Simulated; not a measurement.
# Dielectric function and optical constants of CaF2 (Fluorite), part 2 of 2

Aim: the dielectric function of CaF2 (Fluorite), and the optical constants that follow from it.

DFT, PBE, plane-wave PAW, default files, scalar-relativistic, independent-particle optical response without local fields.

So far. Step 2 (Ground state and bands): There is a gap, 7.30 eV on the path, so no carriers' term is needed. The cell is left with a pressure of 2.2 GPa, as it stands unrelaxed at this level.

## Step 3: Spectrum

With the density converged, the vertical transitions are summed over the zone.

This step: DFT, PBE, plane-wave PAW, default files, scalar-relativistic, independent-particle optical response without local fields.

Contents of input.yaml:

```yaml
crystal:
  lattice:
    - [0.0, 2.731, 2.731]
    - [2.731, 0.0, 2.731]
    - [2.731, 2.731, 0.0]
  atoms:
    - { symbol: Ca, position: [0.0, 0.0, 0.0] }
    - { symbol: F, position: [0.75, 0.75, 0.75] }
    - { symbol: F, position: [0.25, 0.25, 0.25] }
kpoints:
  mp_grid: { grid: [7, 7, 7] }
scf:
  occupations: { method: fixed }
hamiltonian:
  xc: pbe
  pseudopotentials: { kind: paw }
output:
  optics:
    e_range: [0, 22]
    de: 0.05
    sigma: 0.15
    nscf_kmesh: { grid: [10, 10, 10] }
    bands: { spectra_wanted_up_to: 22 }
```

Launch:

```bash
$ dft run input.yaml --threads 4 --pin off --max-ram 8192MiB --backend cpu --events-out ev --progress --plain --runs-dir out
```

Numbers of over 12 decimals in the logs are rounded to 6 here.

The log of the run:

```text
[...]
Crystal: 3 atoms, lattice volume = 40.738 Å³
Basis set: ecut = 420 eV, 821 PW (Γ)
Bands: 16, of which v1, the nominal top of the filled ones, is band 12 counted from 1 (11 counted from 0)
Symmetry: 48 space group operations
[...]
k-points: 20 of 343
[...]
SCF iter   1: F=—  HF=-3439.803160 eV  |F-HF|=—  |Δ(HF+E_count)|=         —  Δρ=8.92e-4  dr2=2.11e-4  ethr=1.77e-3  ⟨swp⟩=4.7  Hψ=1594  notcnv=0  defer=18
[...]
SCF iter  10: F=-3439.803506 eV  HF=-3439.803506 eV  |F-HF|=4.55e-13  |Δ(HF+E_count)|=  9.09e-12  Δρ=7.45e-9  dr2=1.35e-14  ethr=1.00e-12  ⟨swp⟩=4.6  Hψ=1212  notcnv=0
SCF 1 converged in 10 iterations: F = -3439.803506 eV  dr2 = 1.35e-14
[...]
NSCF: frozen V_eff on 47 k-points
[...]
output.optics: what the bands over the 34 summed would add to eps1, eps2 and the energy-loss function is held between a lower and an upper bound (7 Lanczos steps). eps1, eps2 and their loss function (loss_summed_bands) are given on every row as the summed bands alone make them. Along an axis, on a row where the two bounds hold the loss function to about 1 % of the greater of itself and 0.5 % of |1/eps|, its cell (loss_completed) is given, with the completed eps1 and eps2 that it is formed of (a cell that is left empty reads nan in the table and null in the record). The two bounds hold it so along every axis on all 441 rows up to 22.000 eV. [rest of the remark cut]
SCF converged after 10 iterations
Free energy (F): -3439.803506 eV
[...]
Internal energy: -3439.803506 eV  (E = F + TS)
E sigma→0 (E₀):  -3439.803506 eV
Fermi energy:    3.296093 eV
[...]
--- Band table (eV; the first three rows and the last of 20) ---
  k-point 0: bands = [... 8 lower, 1.2227, 3.0717, 3.0717, 3.0717, 10.6274, 12.4977, 12.4977, 14.5524]
  k-point 1: bands = [... 8 lower, 1.3857, 2.8430, 2.9793, 2.9793, 11.1378, 12.5394, 12.5394, 14.3664]
  k-point 2: bands = [... 8 lower, 1.7420, 2.4084, 2.7561, 2.7561, 12.1918, 12.6312, 12.6312, 14.1376]
  k-point 19: bands = [... 8 lower, 2.1246, 2.4165, 2.9998, 3.1994, 11.7881, 13.0555, 13.1719, 13.4278]
```

The job ended after 6.8 s (4 threads of AMD EPYC 7R43, shared host; peak memory 0.67 GiB).

This step gave:

* electronic dielectric constant ε∞, mean over x, y and z (by symmetry where fewer were run): 2.371
* absorption onset, first axis (α over 10⁴ cm⁻¹, or the direct gap if that lies higher): 7.556 eV
* main peak of Im epsilon, first axis: 10.73 eV
* centre of weight of the strongest loss peak in the window: 13.15 eV
* least direct gap on the mesh: 7.556 eV
* bands summed: 34
* spectra valid up to: 34.37 eV
* program's estimate of the k-sum error in Im epsilon: 0.16 %
* electrons in the f-sum: 12.84

The Im ε, any direction by photon energy; read off at these points:

photon energy (eV), Im ε, any direction and a bar:
```
     7.00       0.00 
     7.50       0.04 
     8.00       0.37 ##
     8.50       0.53 ###
     9.00       0.64 ####
     9.50       1.77 ##########
    10.00       4.60 ##########################
    10.50       4.91 ############################
    10.75       5.23 ##############################
    11.00       3.42 ####################
    11.50       2.81 ################
    12.00       2.20 #############
    12.50       1.69 ##########
    13.00       0.67 ####
    13.50       0.31 ##
    14.00       0.23 #
    14.50       0.31 ##
    15.00       0.48 ###
    15.50       0.59 ###
    16.00       0.63 ####
    16.50       0.62 ####
    17.00       0.65 ####
    17.50       0.64 ####
    18.00       0.62 ####
    18.50       0.49 ###
    19.00       0.67 ####
    19.50       0.60 ###
    20.00       0.57 ###
    20.50       0.61 ###
    21.00       0.75 ####
    21.50       0.55 ###
    22.00       1.46 ########
```

Table of Re ε, any direction by photon energy:

photon energy (eV), Re ε, any direction and a bar from the least value:
```
      0.0       2.37 ##############
      0.5       2.37 ##############
      1.0       2.38 ##############
      1.5       2.39 ##############
      2.0       2.40 ##############
      2.5       2.42 ##############
      3.0       2.45 ##############
      3.5       2.48 ##############
      4.0       2.52 ##############
      4.5       2.56 ###############
      5.0       2.62 ###############
      5.5       2.69 ###############
      6.0       2.79 ################
      6.5       2.91 ################
      7.0       3.09 #################
      7.5       3.43 ###################
      8.0       3.63 ####################
      8.5       3.84 ####################
      9.0       4.22 ######################
      9.5       5.93 ##############################
     10.0       4.59 ########################
     10.5       2.24 #############
     11.0      -0.10 ###
     11.5       0.31 ####
     12.0       0.36 #####
     12.5      -0.67 
     13.0       0.02 ###
     13.5       0.48 #####
     14.0       0.87 #######
     14.5       1.35 #########
     15.0       1.39 #########
     15.5       1.43 ##########
     16.0       1.42 ##########
     16.5       1.42 ##########
     17.0       1.50 ##########
     17.5       1.43 ##########
     18.0       1.44 ##########
     18.5       1.52 ##########
     19.0       1.71 ###########
     19.5       1.57 ##########
     20.0       1.70 ###########
     20.5       1.84 ###########
     21.0       1.90 ############
     21.5       2.08 #############
     22.0       2.82 ################
```

Table of refractive index n and extinction k by photon energy:

```
photon energy (eV)      n       k
               0.0   1.54       0
               0.5   1.54       0
               1.0   1.54       0
               1.5   1.55       0
               2.0   1.55       0
               2.5   1.56       0
               3.0   1.56       0
               3.5   1.57       0
               4.0   1.59       0
               4.5   1.60       0
               5.0   1.62       0
               5.5   1.64       0
               6.0   1.67       0
               6.5   1.71       0
               7.0   1.76       0
               7.5   1.85  0.0110
               8.0   1.91  0.0963
               8.5   1.96   0.134
               9.0   2.06   0.156
               9.5   2.46   0.360
              10.0   2.36   0.976
              10.5   1.95    1.26
              11.0   1.29    1.33
              11.5   1.25    1.12
              12.0   1.14   0.968
              12.5  0.757    1.11
              13.0  0.585   0.572
              13.5  0.726   0.215
              14.0  0.938   0.120
              14.5   1.17   0.131
              15.0   1.20   0.198
              15.5   1.22   0.244
              16.0   1.22   0.259
              16.5   1.22   0.255
              17.0   1.25   0.257
              17.5   1.23   0.261
              18.0   1.23   0.251
              18.5   1.25   0.195
              19.0   1.33   0.252
              19.5   1.28   0.236
              20.0   1.32   0.215
              20.5   1.37   0.222
              21.0   1.40   0.267
              21.5   1.46   0.189
              22.0   1.73   0.421
```

Values under 1 per cm are given as 1. The absorption coefficient, any direction by photon energy:

```
photon energy (eV)  absorption coefficient, any direction (1/cm)
              0.00                                             1
              1.00                                             1
              2.00                                             1
              3.00                                             1
              4.00                                             1
              5.00                                             1
              6.00                                             1
              7.00                                             1
              8.00                                         78103
              9.00                                         1.4e5
             10.00                                         9.9e5
             11.00                                         1.5e6
             12.00                                         1.2e6
             13.00                                         7.5e5
             14.00                                         1.7e5
             15.00                                         3.0e5
             16.00                                         4.2e5
             17.00                                         4.4e5
             18.00                                         4.6e5
             19.00                                         4.9e5
             20.00                                         4.4e5
             21.00                                         5.7e5
             22.00                                         9.4e5
```

The loss function −Im 1/ε at q → 0, any direction has structure finer than the step of the table below, so its rows give means over 1 eV, whole bins alone (the curve runs from 0 to 22 eV). Peaks (eV: height): 13.2: 1.86.

Loss function −Im 1/ε at q → 0, any direction against energy loss; means over each step:

```
energy loss (eV)  loss function −Im 1/ε at q → 0, any direction
               6                                              0
               7                                         2.3e-4
               8                                         0.0246
               9                                         0.0344
              10                                          0.110
              11                                          0.267
              12                                          0.419
              13                                           1.27
              14                                          0.352
              15                                          0.222
              16                                          0.259
              17                                          0.253
              18                                          0.243
              19                                          0.203
              20                                          0.181
              21                                          0.164
```

From ε follow the optical constants at some laser and lamp lines:

```
wavelength (nm)     n      k  R (%)        1/α
           1550  1.54  0.000    4.5  over 1 mm
           1064  1.54  0.000    4.6  over 1 mm
            800  1.55  0.000    4.6  over 1 mm
            633  1.55  0.000    4.6  over 1 mm
            532  1.55  0.000    4.7  over 1 mm
            450  1.56  0.000    4.8  over 1 mm
            365  1.57  0.000    4.9  over 1 mm
```

Through 1 µm of it, D65 light comes out colourless (x = 0.313, y = 0.329; 91 % transmitted).

The f-sum over the summed bands holds 12.8 of the cell's 24 electrons outside the frozen cores, 12 of which lie in bands more than 12 eV below the Fermi level, whose transitions come at higher energies. Up to 22 eV the strength has a mean oscillator energy of 12.5 eV, and these transitions give 66 % of ε∞ − 1 along x; the rest comes from higher ones.

## Step 4: Static response with local fields

A static field by perturbation theory: the induced potential is included, and the Born charges come with it.

This step: DFT, PBE, plane-wave PAW, default files, scalar-relativistic, static field response by perturbation theory with local fields.

input.yaml, the sections that differ from step 3:

```yaml
dielectric: {}
# crystal, kpoints, scf, hamiltonian: as in step 3
# output: removed
```

The log of the run:

```text
[...]
Crystal: 3 atoms, lattice volume = 40.738 Å³
Basis set: ecut = 420 eV, 821 PW (Γ), exchange–correlation on 54×54×54 points (8 copies of the dense FFT grid, shifted against one another)
Bands: 16, of which v1, the nominal top of the filled ones, is band 12 counted from 1 (11 counted from 0)
Symmetry: 48 space group operations
k-points: 40 of 343 (irreducible under 8 space group operations, time reversal used)
[...]
SCF iter   1: F=—  HF=-3439.802907 eV  |F-HF|=—  |Δ(HF+E_count)|=         —  Δρ=9.55e-4  dr2=2.41e-4  ethr=1.77e-3  ⟨swp⟩=4.6  Hψ=3221  notcnv=0  defer=38
[...]
SCF iter   9: F=-3439.803161 eV  HF=-3439.803161 eV  |F-HF|=5.91e-11  |Δ(HF+E_count)|=  2.04e-10  Δρ=4.17e-7  dr2=6.51e-11  ethr=1.00e-12  ⟨swp⟩=3.0  Hψ=2839  notcnv=0
SCF 1 converged in 9 iterations: F = -3439.803161 eV  dr2 = 6.51e-11
[...]
DFPT response loops at Γ: preconditioner auto → none (the input reference at scf.mixing.eps_inf says where Resta's filter doesn't serve); β = 0.50; Broyden in place of MSR1
SCF converged after 9 iterations
Free energy (F): -3439.803161 eV
[...]
Internal energy: -3439.803161 eV  (E = F + TS)
E sigma→0 (E₀):  -3439.803161 eV
Fermi energy:    3.296275 eV
[...]
--- Band table (eV; the first three rows and the last of 40) ---
  k-point 0: bands = [... 8 lower, 1.2228, 3.0718, 3.0718, 3.0718, 10.6271, 12.4974, 12.4974, 14.5514]
  k-point 1: bands = [... 8 lower, 1.3858, 2.8432, 2.9795, 2.9795, 11.1376, 12.5390, 12.5390, 14.3654]
  k-point 2: bands = [... 8 lower, 1.7422, 2.4086, 2.7563, 2.7563, 12.1915, 12.6309, 12.6309, 14.1367]
  k-point 39: bands = [... 8 lower, 2.1247, 2.4166, 2.9999, 3.1996, 11.7879, 13.0551, 13.1710, 13.4268]
--- Dielectric response (ions clamped): 1 representative field direction + reference, on 40 of 343 k-points (Σ response iterations 7) ---
  k mesh reduced under 8 symmetry operations, with k and −k counted as one. Each operation leaves every solved perturbation unchanged. A smaller set is not considered because the run solves the response to a homogeneous field
  ε∞ (high-frequency dielectric tensor):
        2.281215    -0.000000    -0.000000
        0.000000     2.281215    -0.000000
        0.000000    -0.000000     2.281215
  Born effective charges Z* (e; rows j = field, columns β = displacement):
    site 0:
         2.36996    0.00000    0.00000
         0.00000    2.36996   -0.00000
         0.00000    0.00000    2.36996
    site 1:
        -1.18498    0.00000    0.00000
         0.00000   -1.18498    0.00000
         0.00000   -0.00000   -1.18498
    site 2:
        -1.18498    0.00000    0.00000
         0.00000   -1.18498    0.00000
         0.00000   -0.00000   -1.18498
  Z* charge neutrality: 5.595e-5 e pre-enforcement
  k-mesh period / interband length: 27.0 Å / 0.85 Å = 31.73 at k = (0.0000, 0.0000, 0.0000), direct gap 7.555 eV — 14 or more, which is no proof of convergence
```

Run time: 3.4 s. Hardware: 4 threads; peak memory 0.41 GiB; 12 s of CPU time.

Numbers from this step:

```
electronic dielectric constant ε∞, mean over x, y and z (by symmetry where fewer were run) : 2.281
```

ε∞ with local fields:

```
2.28 0.00 0.00
0.00 2.28 0.00
0.00 0.00 2.28
```

Diagonal elements. Born, by row:

```
atom  Z*xx (e)  Z*yy (e)  Z*zz (e)
 Ca1      2.37      2.37      2.37
  F2    -1.185    -1.185    -1.185
  F3    -1.185    -1.185    -1.185
```

Mean Born charges are Ca +2.37 and F -1.18, against formal valences of +2 and -1. The largest lies a little above its ionic value.

## Step 5: Results

```
gap on the path                                                                                                                : 7.30 eV
least direct gap on the path                                                                                                   : 7.56 eV
electronic dielectric constant ε∞, mean over x, y and z (by symmetry where fewer were run) (independent particles)             : 2.37
absorption onset, first axis (α over 10⁴ cm⁻¹, or the direct gap if that lies higher)                                          : 7.56 eV
main peak of Im epsilon, first axis                                                                                            : 10.7 eV
centre of weight of the strongest loss peak in the window, first axis                                                          : 13.2 eV
electronic dielectric constant ε∞, mean over x, y and z (by symmetry where fewer were run) (static response with local fields) : 2.28
```

What this shows: At this level (PBE, independent particles) CaF2 has ε∞ = 2.37 (2.28 with local fields) and n = 1.54 at 1550 nm; absorption sets in near 7.6 eV, and Im ε peaks at 10.7 eV. The gap is indirect (7.30 eV), so absorption without phonons can begin only at the direct gap of 7.56 eV. Lines 0.15 eV wide carry a tail of absorption under the direct gap, past the threshold already at 7.51 eV. Absorption passes 10⁴ cm⁻¹ from the direct gap on, 7.56 eV, in the ultraviolet, so the visible is passed. The strongest loss structure up to 22 eV has its centre of weight at 13.2 eV; a free-electron gas of the 12.8 electrons in the f-sum would put its plasmon at 20.8 eV. The f-sum over the summed bands holds 12.8 of the cell's 24 electrons outside the frozen cores, 12 of which lie in bands more than 12 eV below the Fermi level, whose transitions come at higher energies. Up to 22 eV the strength has a mean oscillator energy of 12.5 eV, and these transitions give 66 % of ε∞ − 1 along x; the rest comes from higher ones. Through 1 µm of it, D65 light comes out colourless (x = 0.313, y = 0.329; 91 % transmitted). With local fields and the functional's kernel the static response is 2.28 against 2.37 for independent particles (-4 %). In the base spectrum excitons and phonon-assisted transitions are missing, and so are local fields; PBE gaps are as a rule too small, which pulls the onset down and ε∞ up. In the base run ε includes the program's bounded estimate of what the bands above those summed add.

[Logs are printed without paths, hosts, clocks, repeated set-up lines and the standing remarks that a program may print on its own settings, such as how far it seeks lower states.]

[Hosts, paths, dates, database ids (printed as entryN), source tags and the programs' standing remarks are cut or masked in the printed files.]
